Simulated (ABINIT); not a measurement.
# Converging GW for MgO (P6_3mc) in ABINIT, part 2 of 2

Wanted: a converged G0W0 gap of MgO (P6_3mc), or an estimate of the limit.

ABINIT 10.8.3; LDA and many-body steps on it, plane waves. Known limits of the many-body steps: not at the basis limit; coarse k mesh.

So far. Step 3 (Screening, 3×3×4 mesh, 123 bands, screening to 125.2 eV): Local fields lower ε∞ by 7 %. On a Γ-centred mesh this coarse the value itself is usually too large, while a short band sum pulls it down. Step 4 (123 bands, 125.2 eV): The gap on the mesh goes from 3.38 eV to 5.48 eV, a correction of +2.10 eV.

## Step 6: 186 bands, 170.3 eV

This step: G0W0 on LDA, plane waves, norm-conserving pseudopotentials.

Input file run.abi:

```
acell 3*1.0 Angstrom
rprim 
  3.307786986490 0.000000000027 0.000000000000
  -1.653893493269 2.864627560595 0.000000000000
  0.000000000000 0.000000000000 4.982881670000
ntypat 2
znucl 12 8
natom 4
typat 1 1 2 2
xred 
  0.333333333333 0.666666666667 0.002159740000
  0.666666666667 0.333333333333 0.502159740000
  0.333333333333 0.666666666667 0.402440260000
  0.666666666667 0.333333333333 0.902440260000
pp_dirpath "pseudos"
pseudos "Mg.upf, O.upf"
ecut 38
ngkpt 3 3 4
nshiftk 1
shiftk 0 0 0
kptopt 1
chksymbreak 0
istwfk *1
occopt 1
irdwfk 1
optdriver 4
nband 186
gwcalctyp 0
ecutsigx 38
symsigma 1
nkptgw 2
kptgw 
  0.0000000000 0.0000000000 0.0000000000
  0.0000000000 0.0000000000 0.5000000000
bdgw 
  14 18
  13 18
ecuteps 6.26
irdscr 1
ppmodel 1
indata_prefix "in"
outdata_prefix "out"
tmpdata_prefix "tmp"
```

On the command line:

```sh
OMP_NUM_THREADS=1 mpirun -n 4 abinit run.abi > log
```

The log of the run:

```text
.Version 10.8.3 of ABINIT. v10.8.2 released Aug 2026.

 Symmetries : space group P6_3 m c (#186); Bravais hP (primitive hexag.)
[... echo of the input left out ...]
== DATASET  1 ==================================================================
-   mpi_nproc: 4, omp_nthreads: 1 (-1 if OMP is not activated)

--- !DatasetInfo
iteration_state: {dtset: 1, }
dimensions: {natom: 4, nkpt: 9, mband: 186, nsppol: 1, nspinor: 1, nspden: 1, mpw: 3588, }
cutoff_energies: {ecut:  38.0, pawecutdg:  -1.0, }
electrons: {nelect:   3.20000000E+01, charge:   0.00000000E+00, occopt:   1.00000000E+00, tsmear:   1.00000000E-02, }

 SIGMA: Calculation of the GW corrections

 Based on a program developped by R.W. Godby, V. Olevano, G. Onida, and L. Reining.
 Incorporated in ABINIT by V. Olevano, G.-M. Rignanese, and M. Torrent.
.Using double precision arithmetic ; gwpc =  8

[... cell and pseudopotentials left out ...]
--------------------------------------------------------------------------------

 ==== K-mesh for the wavefunctions ====
 Number of points in the irreducible wedge :     9
[... list of points left out ...]
 Together with 12 symmetry operations and time-reversal symmetry
 yields    36 points in the full Brillouin Zone.

 ==== Q-mesh for screening function ====
 Number of points in the irreducible wedge :     9
[... list of points left out ...]
 Together with 12 symmetry operations and time-reversal symmetry
 yields    36 points in the full Brillouin Zone.

 vcoul_init : cutoff-mode = AUXILIARY_FUNCTION
 q-points for optical limit:   1
     1)      0.000010    0.000020    0.000030
 setmesh: FFT mesh size selected  =    32x   32x   54
          total number of points  =        55296

 Number of electrons calculated from density =   32.0000; Expected =   32.0000
[...]
number of omega for Sigma on real axis              0
 max omega for Sigma on real axis  [eV]           0.00
 zcut for avoiding poles [eV]                     0.10

 EPSILON^-1 parameters (SCR file):
 dimension of the eps^-1 matrix on file            251
 dimension of the eps^-1 matrix used               251
 number of plane-waves for wavefunctions          3549
 number of bands                                   186
 number of q-points in IBZ                           9
 number of frequencies                               2
 number of real frequencies                          1
 number of imag frequencies                          1

 matrix elements of self-energy operator (all in [eV])

 Perturbative Calculation

--- !SelfEnergy_ee
iteration_state: {dtset: 1, }
kpoint     : [   0.000,    0.000,    0.000, ]
spin       : 1
KS_gap     :    3.379
QP_gap     :    5.600
Delta_QP_KS:    2.220
data: !SigmaeeData |
     Band     E0 <VxcDFT>   SigX SigC(E0)      Z dSigC/dE  Sig(E)    E-E0       E
       14   1.542 -19.106 -24.535   3.923   0.792  -0.263 -20.299  -1.193   0.349
       15   1.542 -19.106 -24.535   3.923   0.792  -0.263 -20.299  -1.193   0.349
       16   1.988 -19.452 -24.498   3.720   0.794  -0.260 -20.505  -1.053   0.936
[...]
--- !SelfEnergy_ee
iteration_state: {dtset: 1, }
kpoint     : [   0.000,    0.000,    0.500, ]
spin       : 1
KS_gap     :    6.495
QP_gap     :    9.133
Delta_QP_KS:    2.639
data: !SigmaeeData |
     Band     E0 <VxcDFT>   SigX SigC(E0)      Z dSigC/dE  Sig(E)    E-E0       E
[...]
17   7.860 -13.022  -8.208  -3.125   0.842  -0.188 -11.600   1.422   9.282
       18   7.860 -13.022  -8.208  -3.125   0.842  -0.188 -11.600   1.422   9.282

== END DATASET(S) ==============================================================
================================================================================

 -outvars: echo values of variables after computation  --------
           etotal      0.0000000000E+00
            nband         186
             nkpt           9
          spgroup         186
 [... the other variables as echoed above ...]

 Calculation completed.
```

Run time: 17 s. Hardware: 4 MPI ranks of Arm Neoverse V1, shared host; peak memory 1.1 GiB.

This step gave:

```
G0W0 gap on the points computed              : 5.599 eV
starting gap on the mesh                     : 3.379 eV
k of the valence top                         : 0, 0, 0
k of the conduction bottom                   : 0, 0, 0
Z at the valence top                         : 0.794
Z at the conduction bottom                   : 0.856
least direct G0W0 gap on the computed points : 5.599 eV
```

Against G0W0 in ABINIT (3×3×4 mesh, 123 bands, screening to 125.2 eV, Godby-Needs plasmon pole), the gap moves by +0.123 eV.

## Step 7: Screening, 3×3×4 mesh, 274 bands, screening to 225.3 eV

This step: RPA screening on LDA, plane waves, norm-conserving pseudopotentials.

run.abi: that of step 6 with these lines changed.

```diff
@@ -25,17 +25,8 @@
 irdwfk 1
-optdriver 4
-nband 186
-gwcalctyp 0
-ecutsigx 38
-symsigma 1
-nkptgw 2
-kptgw 
-  0.0000000000 0.0000000000 0.0000000000
-  0.0000000000 0.0000000000 0.5000000000
-bdgw 
-  14 18
-  13 18
-ecuteps 6.26
-irdscr 1
-ppmodel 1
+optdriver 3
+nband 274
+ecuteps 8.28
+inclvkb 2
+awtr 1
+symchi 1
 indata_prefix "in"
```

The log of the run:

```text
.Version 10.8.3 of ABINIT. v10.8.2 released Aug 2026.

 Symmetries : space group P6_3 m c (#186); Bravais hP (primitive hexag.)
[... echo of the input left out ...]
== DATASET  1 ==================================================================
-   mpi_nproc: 4, omp_nthreads: 1 (-1 if OMP is not activated)

--- !DatasetInfo
iteration_state: {dtset: 1, }
dimensions: {natom: 4, nkpt: 9, mband: 274, nsppol: 1, nspinor: 1, nspden: 1, mpw: 3588, }
cutoff_energies: {ecut:  38.0, pawecutdg:  -1.0, }
[...]
--------------------------------------------------------------------------------
[... chi0 elements left out ...]
 For q-point:  0.000010 0.000020 0.000030
  dielectric constant =   3.0843
  dielectric constant without local fields =   3.3367

  Average fulfillment of the sum rule on Im[epsilon] for q-point    1 :     81.42  [%]
[... wings left out ...]
  q-point number  2        q = ( 0.333333, 0.000000, 0.000000) [r.l.u.]
--------------------------------------------------------------------------------
[... chi0 elements left out ...]
  Average fulfillment of the sum rule on Im[epsilon] for q-point    2 :     85.11  [%]

 [... 7 further q-points ...]
```

Run time: 2 min. Hardware: 4 MPI ranks; peak memory 1.5 GiB; 8.1 min of CPU time.

This step gave:

- ε∞ with local fields, on this mesh, along the program's q direction: 3.084
- the same without local fields: 3.337
- plasma frequency: 30.57 eV
- plane waves in the screening matrix: 367

## Step 8: 274 bands, 225.3 eV

This step: G0W0 on LDA, plane waves, norm-conserving pseudopotentials.

run.abi: that of step 7 with these lines changed.

```diff
@@ -25,8 +25,17 @@
 irdwfk 1
-optdriver 3
+optdriver 4
 nband 274
+gwcalctyp 0
+ecutsigx 38
+symsigma 1
+nkptgw 2
+kptgw 
+  0.0000000000 0.0000000000 0.0000000000
+  0.0000000000 0.0000000000 0.5000000000
+bdgw 
+  14 18
+  13 18
 ecuteps 8.28
-inclvkb 2
-awtr 1
-symchi 1
+irdscr 1
+ppmodel 1
 indata_prefix "in"
```

The log of the run:

```text
.Version 10.8.3 of ABINIT. v10.8.2 released Aug 2026.

 Symmetries : space group P6_3 m c (#186); Bravais hP (primitive hexag.)
[... echo of the input left out ...]
== DATASET  1 ==================================================================
-   mpi_nproc: 4, omp_nthreads: 1 (-1 if OMP is not activated)

--- !DatasetInfo
iteration_state: {dtset: 1, }
dimensions: {natom: 4, nkpt: 9, mband: 274, nsppol: 1, nspinor: 1, nspden: 1, mpw: 3588, }
cutoff_energies: {ecut:  38.0, pawecutdg:  -1.0, }
[...]
Band     E0 <VxcDFT>   SigX SigC(E0)      Z dSigC/dE  Sig(E)    E-E0       E
[...]
17   7.860 -13.022  -8.208  -3.199   0.841  -0.189 -11.663   1.358   9.218
       18   7.860 -13.022  -8.208  -3.199   0.841  -0.189 -11.663   1.358   9.218

== END DATASET(S) ==============================================================
================================================================================

 -outvars: echo values of variables after computation  --------
           etotal      0.0000000000E+00
            nband         274
             nkpt           9
          spgroup         186
 [... the other variables as echoed above ...]

 Calculation completed.
```

Elapsed: 46 s, on 4 MPI ranks; peak memory 1.6 GiB; 3.1 min of CPU time.

Numbers from this step:

| Item | Value |
| --- | --- |
| G0W0 gap on the points computed | 5.673 eV |
| starting gap on the mesh | 3.379 eV |
| k of the valence top | 0, 0, 0 |
| k of the conduction bottom | 0, 0, 0 |
| least direct G0W0 gap on the computed points | 5.673 eV |

Against G0W0 in ABINIT (3×3×4 mesh, 186 bands, screening to 170.3 eV, Godby-Needs plasmon pole), the gap moves by +0.074 eV.

## Step 9: Screening, 3×3×4 mesh, 414 bands, screening to 300.4 eV

This step: RPA screening on LDA, plane waves, norm-conserving pseudopotentials.

run.abi: that of step 8 with these lines changed.

```diff
@@ -25,17 +25,8 @@
 irdwfk 1
-optdriver 4
-nband 274
-gwcalctyp 0
-ecutsigx 38
-symsigma 1
-nkptgw 2
-kptgw 
-  0.0000000000 0.0000000000 0.0000000000
-  0.0000000000 0.0000000000 0.5000000000
-bdgw 
-  14 18
-  13 18
-ecuteps 8.28
-irdscr 1
-ppmodel 1
+optdriver 3
+nband 414
+ecuteps 11.04
+inclvkb 2
+awtr 1
+symchi 1
 indata_prefix "in"
```

The log of the run:

```text
.Version 10.8.3 of ABINIT. v10.8.2 released Aug 2026.

 Symmetries : space group P6_3 m c (#186); Bravais hP (primitive hexag.)
[... echo of the input left out ...]
== DATASET  1 ==================================================================
-   mpi_nproc: 4, omp_nthreads: 1 (-1 if OMP is not activated)

--- !DatasetInfo
iteration_state: {dtset: 1, }
dimensions: {natom: 4, nkpt: 9, mband: 414, nsppol: 1, nspinor: 1, nspden: 1, mpw: 3588, }
cutoff_energies: {ecut:  38.0, pawecutdg:  -1.0, }
[...]
--------------------------------------------------------------------------------
[... chi0 elements left out ...]
 For q-point:  0.000010 0.000020 0.000030
  dielectric constant =   3.0822
  dielectric constant without local fields =   3.3379

  Average fulfillment of the sum rule on Im[epsilon] for q-point    1 :     90.39  [%]
[... wings left out ...]
  q-point number  2        q = ( 0.333333, 0.000000, 0.000000) [r.l.u.]
--------------------------------------------------------------------------------
[... chi0 elements left out ...]
  Average fulfillment of the sum rule on Im[epsilon] for q-point    2 :     93.40  [%]

 [... 7 further q-points ...]
```

Elapsed: 6.5 min, on 4 MPI ranks; peak memory 3.4 GiB; 26 min of CPU time.

This step gave:

```yaml
eps_infinity_with_local_fields_on_this_mesh_along_the_program_s_q_direction: 3.082
the_same_without_local_fields: 3.338
plasma_frequency: 30.57 eV
plane_waves_in_the_screening_matrix: 579
```

## Step 10: 414 bands, 300.4 eV

This step: G0W0 on LDA, plane waves, norm-conserving pseudopotentials.

run.abi: that of step 9 with these lines changed.

```diff
@@ -25,8 +25,17 @@
 irdwfk 1
-optdriver 3
+optdriver 4
 nband 414
+gwcalctyp 0
+ecutsigx 38
+symsigma 1
+nkptgw 2
+kptgw 
+  0.0000000000 0.0000000000 0.0000000000
+  0.0000000000 0.0000000000 0.5000000000
+bdgw 
+  14 18
+  13 18
 ecuteps 11.04
-inclvkb 2
-awtr 1
-symchi 1
+irdscr 1
+ppmodel 1
 indata_prefix "in"
```

The log of the run:

```text
.Version 10.8.3 of ABINIT. v10.8.2 released Aug 2026.

 Symmetries : space group P6_3 m c (#186); Bravais hP (primitive hexag.)
[... echo of the input left out ...]
== DATASET  1 ==================================================================
-   mpi_nproc: 4, omp_nthreads: 1 (-1 if OMP is not activated)

--- !DatasetInfo
iteration_state: {dtset: 1, }
dimensions: {natom: 4, nkpt: 9, mband: 414, nsppol: 1, nspinor: 1, nspden: 1, mpw: 3588, }
cutoff_energies: {ecut:  38.0, pawecutdg:  -1.0, }
[...]
Band     E0 <VxcDFT>   SigX SigC(E0)      Z dSigC/dE  Sig(E)    E-E0       E
[...]
17   7.860 -13.022  -8.208  -3.272   0.840  -0.190 -11.727   1.295   9.155
       18   7.860 -13.022  -8.208  -3.272   0.840  -0.190 -11.727   1.295   9.155

== END DATASET(S) ==============================================================
================================================================================

 -outvars: echo values of variables after computation  --------
           etotal      0.0000000000E+00
            nband         414
             nkpt           9
          spgroup         186
 [... the other variables as echoed above ...]

 Calculation completed.
```

Elapsed: 2.7 min, on 4 MPI ranks; peak memory 3.7 GiB.

Numbers from this step:

| Item | Value |
| --- | --- |
| G0W0 gap on the points computed | 5.739 eV |
| starting gap on the mesh | 3.379 eV |
| k of the valence top | 0, 0, 0 |
| k of the conduction bottom | 0, 0, 0 |
| least direct G0W0 gap on the computed points | 5.739 eV |

Against G0W0 in ABINIT (3×3×4 mesh, 274 bands, screening to 225.3 eV, Godby-Needs plasmon pole), the gap moves by +0.066 eV.

## Step 11: Screening, 3×3×4 mesh, 606 bands, screening to 390.5 eV

This step: RPA screening on LDA, plane waves, norm-conserving pseudopotentials.

run.abi: that of step 10 with these lines changed.

```diff
@@ -25,17 +25,8 @@
 irdwfk 1
-optdriver 4
-nband 414
-gwcalctyp 0
-ecutsigx 38
-symsigma 1
-nkptgw 2
-kptgw 
-  0.0000000000 0.0000000000 0.0000000000
-  0.0000000000 0.0000000000 0.5000000000
-bdgw 
-  14 18
-  13 18
-ecuteps 11.04
-irdscr 1
-ppmodel 1
+optdriver 3
+nband 606
+ecuteps 14.35
+inclvkb 2
+awtr 1
+symchi 1
 indata_prefix "in"
```

The log of the run:

```text
.Version 10.8.3 of ABINIT. v10.8.2 released Aug 2026.

 Symmetries : space group P6_3 m c (#186); Bravais hP (primitive hexag.)
[... echo of the input left out ...]
== DATASET  1 ==================================================================
-   mpi_nproc: 4, omp_nthreads: 1 (-1 if OMP is not activated)

--- !DatasetInfo
iteration_state: {dtset: 1, }
dimensions: {natom: 4, nkpt: 9, mband: 606, nsppol: 1, nspinor: 1, nspden: 1, mpw: 3588, }
cutoff_energies: {ecut:  38.0, pawecutdg:  -1.0, }
[...]
--------------------------------------------------------------------------------
[... chi0 elements left out ...]
 For q-point:  0.000010 0.000020 0.000030
  dielectric constant =   3.0816
  dielectric constant without local fields =   3.3386

  Average fulfillment of the sum rule on Im[epsilon] for q-point    1 :     97.96  [%]
[... wings left out ...]
  q-point number  2        q = ( 0.333333, 0.000000, 0.000000) [r.l.u.]
--------------------------------------------------------------------------------
[... chi0 elements left out ...]
  Average fulfillment of the sum rule on Im[epsilon] for q-point    2 :    100.45  [%]

 [... 7 further q-points ...]
```

Run time: 16 min. Hardware: 4 MPI ranks; peak memory 4.7 GiB; 63 min of CPU time.

Numbers from this step:

```yaml
eps_infinity_with_local_fields_on_this_mesh_along_the_program_s_q_direction: 3.082
the_same_without_local_fields: 3.339
plasma_frequency: 30.57 eV
plane_waves_in_the_screening_matrix: 845
```

## Step 12: 606 bands, 390.5 eV

This step: G0W0 on LDA, plane waves, norm-conserving pseudopotentials.

run.abi: that of step 11 with these lines changed.

```diff
@@ -25,8 +25,17 @@
 irdwfk 1
-optdriver 3
+optdriver 4
 nband 606
+gwcalctyp 0
+ecutsigx 38
+symsigma 1
+nkptgw 2
+kptgw 
+  0.0000000000 0.0000000000 0.0000000000
+  0.0000000000 0.0000000000 0.5000000000
+bdgw 
+  14 18
+  13 18
 ecuteps 14.35
-inclvkb 2
-awtr 1
-symchi 1
+irdscr 1
+ppmodel 1
 indata_prefix "in"
```

The log of the run:

```text
.Version 10.8.3 of ABINIT. v10.8.2 released Aug 2026.

 Symmetries : space group P6_3 m c (#186); Bravais hP (primitive hexag.)
[... echo of the input left out ...]
== DATASET  1 ==================================================================
-   mpi_nproc: 4, omp_nthreads: 1 (-1 if OMP is not activated)

--- !DatasetInfo
iteration_state: {dtset: 1, }
dimensions: {natom: 4, nkpt: 9, mband: 606, nsppol: 1, nspinor: 1, nspden: 1, mpw: 3588, }
cutoff_energies: {ecut:  38.0, pawecutdg:  -1.0, }
[...]
Band     E0 <VxcDFT>   SigX SigC(E0)      Z dSigC/dE  Sig(E)    E-E0       E
[...]
17   7.860 -13.022  -8.208  -3.325   0.840  -0.191 -11.771   1.250   9.110
       18   7.860 -13.022  -8.208  -3.325   0.840  -0.191 -11.771   1.250   9.110

== END DATASET(S) ==============================================================
================================================================================

 -outvars: echo values of variables after computation  --------
           etotal      0.0000000000E+00
            nband         606
             nkpt           9
          spgroup         186
 [... the other variables as echoed above ...]

 Calculation completed.
```

Wall time 8.3 min (4 MPI ranks); peak memory 5.8 GiB; 33 min of CPU time.

Numbers from this step:

```yaml
g0w0_gap_on_the_points_computed: 5.779 eV
starting_gap_on_the_mesh: 3.379 eV
k_of_the_valence_top: 0, 0, 0
k_of_the_conduction_bottom: 0, 0, 0
least_direct_g0w0_gap_on_the_computed_points: 5.779 eV
```

Against G0W0 in ABINIT (3×3×4 mesh, 414 bands, screening to 300.4 eV, Godby-Needs plasmon pole), the gap moves by +0.040 eV.

## Step 13: The runs together

Times are wall times on 4 MPI ranks of Arm Neoverse V1, shared host, good to a factor of about two. A run's time includes the screening step that it read.

```
                run   mesh  bands  screening cutoff (eV)  DFT gap (eV)  gap on the mesh (eV)  direct (eV)  ε∞ used     time
123 bands, 125.2 eV  3×3×4    123                  125.2         3.379                 5.476        5.476     3.10     38 s
186 bands, 170.3 eV  3×3×4    186                  170.3         3.379                 5.599        5.599     3.09     81 s
274 bands, 225.3 eV  3×3×4    274                  225.3         3.379                 5.673        5.673     3.08  2.8 min
414 bands, 300.4 eV  3×3×4    414                  300.4         3.379                 5.739        5.739     3.08  9.2 min
606 bands, 390.5 eV  3×3×4    606                  390.5         3.379                 5.779        5.779     3.08   24 min
```

## Step 14: Outcome

```
123 bands, 125.2 eV : 5.476 eV
186 bands, 170.3 eV : 5.599 eV
274 bands, 225.3 eV : 5.673 eV
414 bands, 300.4 eV : 5.739 eV
606 bands, 390.5 eV : 5.779 eV
known limits        : not at the basis limit; coarse k mesh
```

In words: From the first rung to the last the gap moves by +0.30 eV for 38 times the time. In the G0W0 runs levels were corrected at 2 k points alone, so a gap called «on the mesh» is the least over those, and an edge elsewhere would be missed. The 3×3×4 mesh is coarse for this cell, which bears on the long-range parts of exchange and screening.

[Paths, hosts, dates, memory and timing lines, banners, echoed tables and standing remarks are left out of the program output.]

[Logs are printed without paths, hosts, clocks, repeated set-up lines and the standing remarks that a program may print on its own settings, such as how far it seeks lower states.]

[Runs of the session that timed out or met a known fault of the program may be left out.]

[Hosts, paths, dates, database ids (printed as entryN), source tags and the programs' standing remarks are cut or masked in the printed files.]

[G0W0 gaps are taken among the corrected bands and points alone; a level outside them can change the order at an edge.]

[Where the unnamed code stands beside ABINIT at settings called matched, ABINIT's density can come from a denser mesh and the files from another edition; pairs whose starting gaps differed by over 0.03 eV were left out, so agreement reads better than it is.]
